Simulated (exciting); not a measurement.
Consider NaMgF3, space group Pm-3m.

```cif
data_structure
_symmetry_space_group_name_H-M 'P 1'
_symmetry_Int_Tables_number 1
_cell_length_a 3.9508
_cell_length_b 3.9508
_cell_length_c 3.9508
_cell_angle_alpha 90.000
_cell_angle_beta 90.000
_cell_angle_gamma 90.000
_cell_volume 61.67
loop_
_atom_site_label
_atom_site_type_symbol
_atom_site_fract_x
_atom_site_fract_y
_atom_site_fract_z
_atom_site_occupancy
Mg1 Mg 0.50000 0.50000 0.50000 1
Na2 Na 0.00000 0.00000 0.00000 1
F3 F 0.00000 0.50000 0.50000 1
F4 F 0.50000 0.00000 0.50000 1
F5 F 0.50000 0.50000 0.00000 1
```

Absorber: atom 1, with 6 F at 1.98 Å (octahedral, site symmetry m-3m). Method: exciting, all-electron LAPW+lo, LDA, exchange and screened direct term (singlet BSE), 4×4×4 shifted k points, 23 conduction bands, |G+q| up to 3 bohr⁻¹, full RPA screening with nempty = 47, Lorentzian half width 0.45 eV.

**Question.** Predict the Mg K near-edge structure at this level.

Bound core exciton? Yes on this mesh: the first bright state (over 5 % of the brightest) lies at -0.75 eV from the Kohn–Sham onset and at -1.10 eV from the lowest bare transition of its own mesh; weaker or dark states reach down to -1.87 eV. Maxima (height): 3.2 eV (0.87), 5.5 eV (1.00) and 11.5 eV (0.39).

Energy from the Kohn–Sham onset, core level to the lowest empty state found on the meshes used; Im ε in relative units:

```
E (eV)  Im ε
  -3.0  0.02
  -2.5  0.03
  -2.0  0.04
  -1.5  0.05
  -1.0  0.08
  -0.5  0.15
   0.0  0.21
   0.5  0.25
   1.0  0.33
   1.5  0.37
   2.0  0.47
   2.5  0.67
   3.0  0.85
   3.5  0.82
   4.0  0.76
   4.5  0.75
   5.0  0.85
   5.5  1.00
   6.0  0.79
   6.5  0.73
   7.0  0.63
   7.5  0.46
   8.0  0.34
   8.5  0.27
   9.0  0.25
   9.5  0.27
  10.0  0.31
  10.5  0.34
  11.0  0.36
  11.5  0.39
  12.0  0.36
  12.5  0.35
  13.0  0.33
  13.5  0.34
  14.0  0.31
  14.5  0.24
  15.0  0.22
  15.5  0.19
  16.0  0.15
  16.5  0.11
  17.0  0.09
  17.5  0.08
  18.0  0.06
  18.5  0.05
  19.0  0.05
  19.5  0.05
  20.0  0.05
  20.5  0.05
```

With 64 k points the binding energies are rough, and fine structure above the first lines is partly noise of the mesh. Exchange and the short-range direct term aren't converged in the kernel cutoff. The zero comes from the unshifted 4×4×4 ground-state mesh; it is exact only where the band minimum lies on that mesh. The structure is a Materials Project entry, computed there, and may be a hypothetical form.

Measured cost of this study's runs, whether or not they are used above (exciting, LDA, LAPW, NaMgF3, 5 atoms, k-mesh 4×4×4), all on 2 MPI ranks of Arm Neoverse V1, shared host:

| run | empty bands | runs | wall time |
| --- | --- | --- | --- |
| SCF | – | 2 | 66 s each |
| core-level BSE | 23 | 1 | 25 min |

Each time is that of one step. Some steps read the files of earlier runs, which need not all be listed here.

[Banner, clock and machine lines of the logs are left out without a mark of their own.]

[Logs are printed without paths, hosts, clocks, repeated set-up lines and the standing remarks that a program may print on its own settings, such as how far it seeks lower states.]

[Hosts, paths, dates, database ids (printed as entryN), source tags and the programs' standing remarks are cut or masked in the printed files.]
